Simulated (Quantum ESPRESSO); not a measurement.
# E(q) of MnPd from supercells

Aim: the energy of flat spin spirals of MnPd that close within a few cells.

Main program and level: Quantum ESPRESSO 7.5; LDA; plane waves with GBRV 1.5 LDA potentials, no spin-orbit coupling, flat spiral in a supercell.

## Step 1: Set-up

The structure is cubic, space group Pm-3m (No. 221). Conventional cell: a = 3.110 Å, b = 3.110 Å, c = 3.110 Å, α = 90.00°, β = 90.00°, γ = 90.00°. Nearest to Mn lie 8 Pd at 2.69 Å. Nearest to Pd lie 8 Mn at 2.69 Å. Farther neighbours are not listed.

Structure file:

```cif
data_structure
_symmetry_space_group_name_H-M 'Pm-3m'
_symmetry_Int_Tables_number 221
_cell_length_a 3.1101
_cell_length_b 3.1101
_cell_length_c 3.1101
_cell_angle_alpha 90.000
_cell_angle_beta 90.000
_cell_angle_gamma 90.000
_cell_volume 30.08
loop_
_atom_site_label
_atom_site_type_symbol
_atom_site_symmetry_multiplicity
_atom_site_Wyckoff_symbol
_atom_site_fract_x
_atom_site_fract_y
_atom_site_fract_z
_atom_site_occupancy
Mn1 Mn 1 a 0.00000 0.00000 0.00000 1
Pd1 Pd 1 b 0.50000 0.50000 0.50000 1
```

The cell comes from Materials Project 2023-11-01, a database of computed structures, and need not be the stable phase.

## Step 2: Parallel moments, one cell

The input, pw.in:

```
&CONTROL
  calculation = 'scf'
  prefix = 'pwscf'
  outdir = './tmp'
  pseudo_dir = './pseudo'
  disk_io = 'nowf'
/
&SYSTEM
  ibrav = 0
  nat = 2
  ntyp = 2
  ecutwfc = 34
  ecutrho = 238
  nbnd = 46
  occupations = 'smearing'
  smearing = 'fd'
  degauss = 0.00734986
  noncolin = .true.
  starting_magnetization(1) = 0.2333
  angle1(1) = 90
  angle2(1) = 0
  starting_magnetization(2) = 0
/
&ELECTRONS
  conv_thr = 2d-08
  electron_maxstep = 150
  mixing_beta = 0.3
/
ATOMIC_SPECIES
Mn     54.9380 mn_lda_v1.5.uspp.F.UPF
Pd    106.4200 pd_lda_v1.4.uspp.F.UPF
CELL_PARAMETERS angstrom
   3.1101250800    0.0000000000    0.0000000000
   0.0000000000    3.1101250800    0.0000000000
   0.0000000000    0.0000000000    3.1101250800
ATOMIC_POSITIONS crystal
Mn      0.0000000000    0.0000000000    0.0000000000
Pd      0.5000000000    0.5000000000    0.5000000000
K_POINTS automatic
12 6 6 0 0 0
```

Command:

```
$ OMP_NUM_THREADS=1 mpirun -n 4 pw.x -nk 4 -in pw.in > pw.out
```

What it wrote:

```text
Program PWSCF v.7.5 starts

     Message from routine setup:
     using ibrav=0 with symmetry is DISCOURAGED, use correct ibrav instead

     K-points division:     npool     =       4
     Subspace diagonalization in iterative solution of the eigenvalue problem:

     G-vector sticks info
     --------------------
     sticks:   dense  smooth     PW     G-vecs:    dense   smooth      PW
     Sum         665     373    121                12557     5449    1021

     Using Slab Decomposition

     bravais-lattice index     =            0
     lattice parameter (alat)  =       5.8773  a.u.
     unit-cell volume          =     203.0160 (a.u.)^3
     number of atoms/cell      =            2
     number of atomic types    =            2
     number of electrons       =        31.00
     number of Kohn-Sham states=           46
     kinetic-energy cutoff     =      34.0000  Ry
     charge density cutoff     =     238.0000  Ry
     scf convergence threshold =      2.0E-08
     mixing beta               =       0.3000
     number of iterations used =            8  plain     mixing
     Exchange-correlation=  SLA  PZ   NOGX NOGC
                           (   1   1   0   0   0   0   0)
     Noncollinear calculation without spin-orbit

     celldm(1)=   5.877285  celldm(2)=   0.000000  celldm(3)=   0.000000
     celldm(4)=   0.000000  celldm(5)=   0.000000  celldm(6)=   0.000000

     crystal axes: (cart. coord. in units of alat)
               a(1) = (   1.000000   0.000000   0.000000 )
               a(2) = (   0.000000   1.000000   0.000000 )
               a(3) = (   0.000000   0.000000   1.000000 )

     reciprocal axes: (cart. coord. in units 2 pi/alat)
               b(1) = (  1.000000  0.000000  0.000000 )
               b(2) = (  0.000000  1.000000  0.000000 )
               b(3) = (  0.000000  0.000000  1.000000 )

     PseudoPot. # 1 for Mn read from file:
     mn_lda_v1.5.uspp.F.UPF
     Pseudo is Ultrasoft + core correction, Zval = 15.0
     Generated by new atomic code, or converted to UPF format
     Using radial grid of  859 points,  6 beta functions with:
                l(1) =   0
                l(2) =   0
                l(3) =   1
                l(4) =   1
                l(5) =   2
                l(6) =   2
     Q(r) pseudized with  8 coefficients,  rinner =    0.950   0.950   0.950
                                                       0.950   0.950

     PseudoPot. # 2 for Pd read from file:
     pd_lda_v1.4.uspp.F.UPF
     Pseudo is Ultrasoft + core correction, Zval = 16.0
     Generated by new atomic code, or converted to UPF format
     Using radial grid of  887 points,  6 beta functions with:
                l(1) =   0
                l(2) =   0
                l(3) =   1
                l(4) =   1
                l(5) =   2
                l(6) =   2
     Q(r) pseudized with  8 coefficients,  rinner =    1.130   1.130   1.130
                                                       1.130   1.130

     atomic species   valence    mass     pseudopotential
     Mn               15.00    54.93800     Mn( 1.00)
     Pd               16.00   106.42000     Pd( 1.00)

     16 Sym. Ops., with inversion, found

   Cartesian axes

     site n.     atom                  positions (alat units)
         1        Mn     tau(   1) = (   0.0000000   0.0000000   0.0000000  )
         2        Pd     tau(   2) = (   0.5000000   0.5000000   0.5000000  )

     number of k points=   118  Fermi-Dirac smearing, width (Ry)=  0.0073

     Number of k-points >= 100: set verbosity='high' to print them.

     Dense  grid:    12557 G-vectors     FFT dimensions: (  30,  30,  30)

     Smooth grid:     5449 G-vectors     FFT dimensions: (  24,  24,  24)

     Check: negative core charge=   -0.000022
     Generating pointlists ...
     new r_m :   0.3572 (alat units)  2.0996 (a.u.) for type    1
     new r_m :   0.3572 (alat units)  2.0996 (a.u.) for type    2

     Initial potential from superposition of free atoms

     starting charge      29.9999, renormalised to      31.0000

     negative rho (up, down):  7.801E-02 0.000E+00

 ==============================================================================
     atom number    1 relative position :    0.0000   0.0000   0.0000
     charge :    13.716414  (integrated on a sphere of radius 0.357)
     magnetization :          3.163942    0.000000    0.000000
     magnetization/charge:    0.230668    0.000000    0.000000
     polar coord.: r, theta, phi [deg] :     3.163942   90.000000    0.000000

 ==============================================================================

 ==============================================================================
     atom number    2 relative position :    0.5000   0.5000   0.5000
     charge :    14.942914  (integrated on a sphere of radius 0.357)
     magnetization :          0.061414    0.000000    0.000000
     magnetization/charge:    0.004110    0.000000    0.000000
     polar coord.: r, theta, phi [deg] :     0.061414   90.000000    0.000000

 ==============================================================================
     Starting wfcs are   50 randomized atomic wfcs

     Self-consistent Calculation

     iteration #  1     ecut=    34.00 Ry     beta= 0.30
     Davidson diagonalization with overlap
     ethr =  1.00E-02,  avg # of iterations =  3.6

     negative rho (up, down):  7.700E-02 0.000E+00

     total energy              =    -408.90565767 Ry
     estimated scf accuracy    <       4.14392981 Ry

     total magnetization       =     3.24     0.00     0.00 Bohr mag/cell
     absolute magnetization    =     3.24 Bohr mag/cell

     iteration #  2     ecut=    34.00 Ry     beta= 0.30
     Davidson diagonalization with overlap
     ethr =  1.00E-02,  avg # of iterations =  2.0

     negative rho (up, down):  7.814E-02 0.000E+00

     total energy              =    -409.43800251 Ry
     estimated scf accuracy    <       4.08858143 Ry

     total magnetization       =     2.37    -0.00     0.00 Bohr mag/cell
     absolute magnetization    =     2.41 Bohr mag/cell

     iteration #  3     ecut=    34.00 Ry     beta= 0.30
     Davidson diagonalization with overlap
     ethr =  1.00E-02,  avg # of iterations =  1.7

     negative rho (up, down):  7.836E-02 0.000E+00

     total energy              =    -409.94673911 Ry
     estimated scf accuracy    <       0.09020670 Ry

     total magnetization       =     4.09    -0.00    -0.00 Bohr mag/cell
     absolute magnetization    =     4.11 Bohr mag/cell

     [... further iterations left out ...]

     iteration #  9     ecut=    34.00 Ry     beta= 0.30
     Davidson diagonalization with overlap
     ethr =  1.17E-07,  avg # of iterations =  2.0

     negative rho (up, down):  7.922E-02 0.000E+00

     total energy              =    -409.96961898 Ry
     estimated scf accuracy    <       0.00001539 Ry

     total magnetization       =     4.36    -0.00    -0.00 Bohr mag/cell
     absolute magnetization    =     4.40 Bohr mag/cell

     iteration # 10     ecut=    34.00 Ry     beta= 0.30
     Davidson diagonalization with overlap
     ethr =  4.97E-08,  avg # of iterations =  2.1

     negative rho (up, down):  7.921E-02 0.000E+00

     total energy              =    -409.96962187 Ry
     estimated scf accuracy    <       0.00000086 Ry

     total magnetization       =     4.37     0.00     0.00 Bohr mag/cell
     absolute magnetization    =     4.41 Bohr mag/cell

     iteration # 11     ecut=    34.00 Ry     beta= 0.30
     Davidson diagonalization with overlap
     ethr =  2.79E-09,  avg # of iterations =  1.8

     negative rho (up, down):  7.921E-02 0.000E+00

     total energy              =    -409.96962205 Ry
     estimated scf accuracy    <       0.00000003 Ry

     total magnetization       =     4.37     0.00     0.00 Bohr mag/cell
     absolute magnetization    =     4.41 Bohr mag/cell

     iteration # 12     ecut=    34.00 Ry     beta= 0.30
     Davidson diagonalization with overlap
     ethr =  1.12E-10,  avg # of iterations =  2.1

     negative rho (up, down):  7.921E-02 0.000E+00

 ==============================================================================
     atom number    1 relative position :    0.0000   0.0000   0.0000
     charge :    13.508969  (integrated on a sphere of radius 0.357)
     magnetization :          3.852729    0.000000    0.000000
     magnetization/charge:    0.285198    0.000000    0.000000
     polar coord.: r, theta, phi [deg] :     3.852729   90.000000    0.000000

 ==============================================================================

 ==============================================================================
     atom number    2 relative position :    0.5000   0.5000   0.5000
     charge :    14.322727  (integrated on a sphere of radius 0.357)
     magnetization :          0.354852    0.000000    0.000000
     magnetization/charge:    0.024775    0.000000    0.000000
     polar coord.: r, theta, phi [deg] :     0.354852   90.000000    0.000000

 ==============================================================================

     End of self-consistent calculation

     Number of k-points >= 100: set verbosity='high' to print the bands.

     the Fermi energy is    16.1934 ev

!    total energy              =    -409.96962206 Ry
     estimated scf accuracy    <          3.8E-09 Ry
     smearing contrib. (-TS)   =      -0.00288275 Ry
     internal energy E=F+TS    =    -409.96673930 Ry

     The total energy is F=E-TS. E is the sum of the following terms:
     one-electron contribution =    -148.55622544 Ry
     hartree contribution      =      93.71778150 Ry
     xc contribution           =     -57.42800209 Ry
     ewald contribution        =    -297.70029327 Ry

     total magnetization       =     4.37    -0.00     0.00 Bohr mag/cell
     absolute magnetization    =     4.41 Bohr mag/cell

     convergence has been achieved in  12 iterations

=------------------------------------------------------------------------------=
   JOB DONE.
=------------------------------------------------------------------------------=
```

It took 31 s on 4 MPI ranks of Arm Neoverse V2, shared host; peak memory 0.38 GiB; 2.1 min of CPU time.

Spin moment in the atom's sphere by atom:

```
atom  x (μB)  y (μB)  z (μB)  size
 Mn1    3.85    0.00    0.00  3.85
 Pd2    0.35    0.00    0.00  0.35
```

Read from the output:

- smearing term TS: 0.03922 eV
- magnetization: 4.367, 0, 0 μB
- absolute magnetization: 4.405 μB
- final state: ferromagnetic

## Step 3: One turn in 2 cells along the input cell's a

Neighbouring cells are turned by 180° in the xy plane; the cell holds 4 atoms.

The input, pw.in:

```
&CONTROL
  calculation = 'scf'
  prefix = 'pwscf'
  outdir = './tmp'
  pseudo_dir = './pseudo'
  disk_io = 'nowf'
/
&SYSTEM
  ibrav = 0
  nat = 4
  ntyp = 4
  ecutwfc = 34
  ecutrho = 238
  nbnd = 82
  occupations = 'smearing'
  smearing = 'fd'
  degauss = 0.00734986
  noncolin = .true.
  starting_magnetization(1) = 0.2333
  angle1(1) = 90
  angle2(1) = 0
  starting_magnetization(2) = 0.2333
  angle1(2) = 90
  angle2(2) = 180
  starting_magnetization(3) = 0
  starting_magnetization(4) = 0
/
&ELECTRONS
  conv_thr = 4d-08
  electron_maxstep = 150
  mixing_beta = 0.3
/
ATOMIC_SPECIES
Mn1    54.9380 mn_lda_v1.5.uspp.F.UPF
Mn2    54.9380 mn_lda_v1.5.uspp.F.UPF
Pd1   106.4200 pd_lda_v1.4.uspp.F.UPF
Pd2   106.4200 pd_lda_v1.4.uspp.F.UPF
CELL_PARAMETERS angstrom
   6.2202501600    0.0000000000    0.0000000000
   0.0000000000    3.1101250800    0.0000000000
   0.0000000000    0.0000000000    3.1101250800
ATOMIC_POSITIONS crystal
Mn1     0.0000000000    0.0000000000    0.0000000000
Mn2     0.5000000000    0.0000000000    0.0000000000
Pd1     0.2500000000    0.5000000000    0.5000000000
Pd2     0.7500000000    0.5000000000    0.5000000000
K_POINTS automatic
6 6 6 0 0 0
```

What it wrote:

```text
     [... lines left out ...]
Program PWSCF v.7.5 starts
     [... lines left out ...]
     number of atoms/cell      =            4
     [... lines left out ...]
     number of electrons       =        62.00
     number of Kohn-Sham states=           82
     kinetic-energy cutoff     =      34.0000  Ry
     charge density cutoff     =     238.0000  Ry
     scf convergence threshold =      4.0E-08
     [... lines left out ...]
     Noncollinear calculation without spin-orbit
     [... lines left out ...]
      8 Sym. Ops. (no inversion) found
     [... lines left out ...]
     number of k points=    42  Fermi-Dirac smearing, width (Ry)=  0.0073
     [... lines left out ...]
     iteration # 14     ecut=    34.00 Ry     beta= 0.30
     [... lines left out ...]
     atom number    1 relative position :    0.0000   0.0000   0.0000
     [... lines left out ...]
     magnetization :          3.796527   -0.000000   -0.000000
     [... lines left out ...]
     atom number    2 relative position :    0.5000   0.0000   0.0000
     [... lines left out ...]
     magnetization :         -3.796532    0.000000    0.000000
     [... lines left out ...]
     atom number    3 relative position :    0.2500   0.2500   0.2500
     [... lines left out ...]
     magnetization :         -0.000001   -0.000000   -0.000000
     [... lines left out ...]
     atom number    4 relative position :    0.7500   0.2500   0.2500
     [... lines left out ...]
     magnetization :         -0.000001   -0.000000   -0.000000
     [... lines left out ...]
     the Fermi energy is    16.1453 ev
!    total energy              =    -819.94145544 Ry
     estimated scf accuracy    <          3.5E-09 Ry
     smearing contrib. (-TS)   =      -0.00728345 Ry
     [... lines left out ...]
     total magnetization       =    -0.00    -0.00    -0.00 Bohr mag/cell
     absolute magnetization    =     8.12 Bohr mag/cell
     convergence has been achieved in  14 iterations
```

Elapsed: 61 s, on 4 MPI ranks; peak memory 0.55 GiB; 4 min of CPU time.

Spin moment in the atom's sphere by atom:

```
atom  x (μB)  y (μB)  z (μB)  size
 Mn1    3.80    0.00    0.00  3.80
 Mn2   -3.80    0.00    0.00  3.80
 Pd3    0.00    0.00    0.00  0.00
 Pd4    0.00    0.00    0.00  0.00
```

Numbers from this step:

- smearing term TS: 0.09910 eV
- magnetization: 0, 0, 0 μB
- absolute magnetization: 8.122 μB
- final state: antiferromagnetic

[end of part 1 of 2]

[Logs and program files are shortened in this print: banners, set-up blocks, solver, clock and traceback lines can be left out without a mark of their own.]

[Logs are printed without paths, hosts, clocks, repeated set-up lines and the standing remarks that a program may print on its own settings, such as how far it seeks lower states.]

[Hosts, paths, dates, database ids (printed as entryN), source tags and the programs' standing remarks are cut or masked in the printed files.]

[Where a cell is said to come from a database of computed structures, the database is the Materials Project.]
